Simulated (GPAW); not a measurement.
An input for GPAW 26.7.0 (Tellurium (P3_121, 3 atoms a cell)):

```python
import json
import numpy as np
from gpaw.mpi import world
from gpaw.response.g0w0 import G0W0

gw = G0W0('full.gpw',
    filename='gw',
    kpts=[0, 13],
    bands=(7, 11),
    ecut=65,
    nbands=121,
    integrate_gamma='WS',
    mpa={'npoles': 2, 'wrange': [0, 60], 'varpi': 20.0, 'eta0': 0.01, 'eta_rest': 1.0, 'alpha': 1})
gw.calculate()
res = {mode: {k: v for k, v in r.items() if k != 'sigma_eskwn'}
       for mode, r in gw.all_results.items()}

if world.rank == 0:
    with open('result.json', 'w') as f:
        json.dump(res, f, default=lambda x: x.tolist())
```

The database entry behind the starting cell differs from later determinations by our own check (inner coordinate of an old entry), so it need not match the best structure at ambient conditions.

```sh
mpirun -n 4 gpaw python run.py
```

The stored states that it reads are on a 3×3×4 mesh. It takes space group P3_121 (No. 152, trigonal). Conventional cell: a = 4.454 Å, b = 4.454 Å, c = 5.924 Å, α = 90.00°, β = 90.00°, γ = 120.00°. Nearest to Te lie 2 Te at 2.86 Å.

How long will it take on 4 MPI ranks of Intel Xeon 6975P-C (Granite Rapids), shared host, and how much memory?

It took 29 s; on shared hardware allow 15 s to 59 s. Peak host memory was 1.1 GiB.

The screening grows as filled bands × empty bands × pairs of k points, times the square of the screening basis for the matrix.

[Paths, hosts, dates, memory and timing lines, banners, echoed tables and standing remarks are left out of the program output.]

[Logs are printed without paths, hosts, clocks, repeated set-up lines and the standing remarks that a program may print on its own settings, such as how far it seeks lower states.]

[Runs of the session that timed out or met a known fault of the program may be left out.]

[Hosts, paths, dates, database ids (printed as entryN), source tags and the programs' standing remarks are cut or masked in the printed files.]
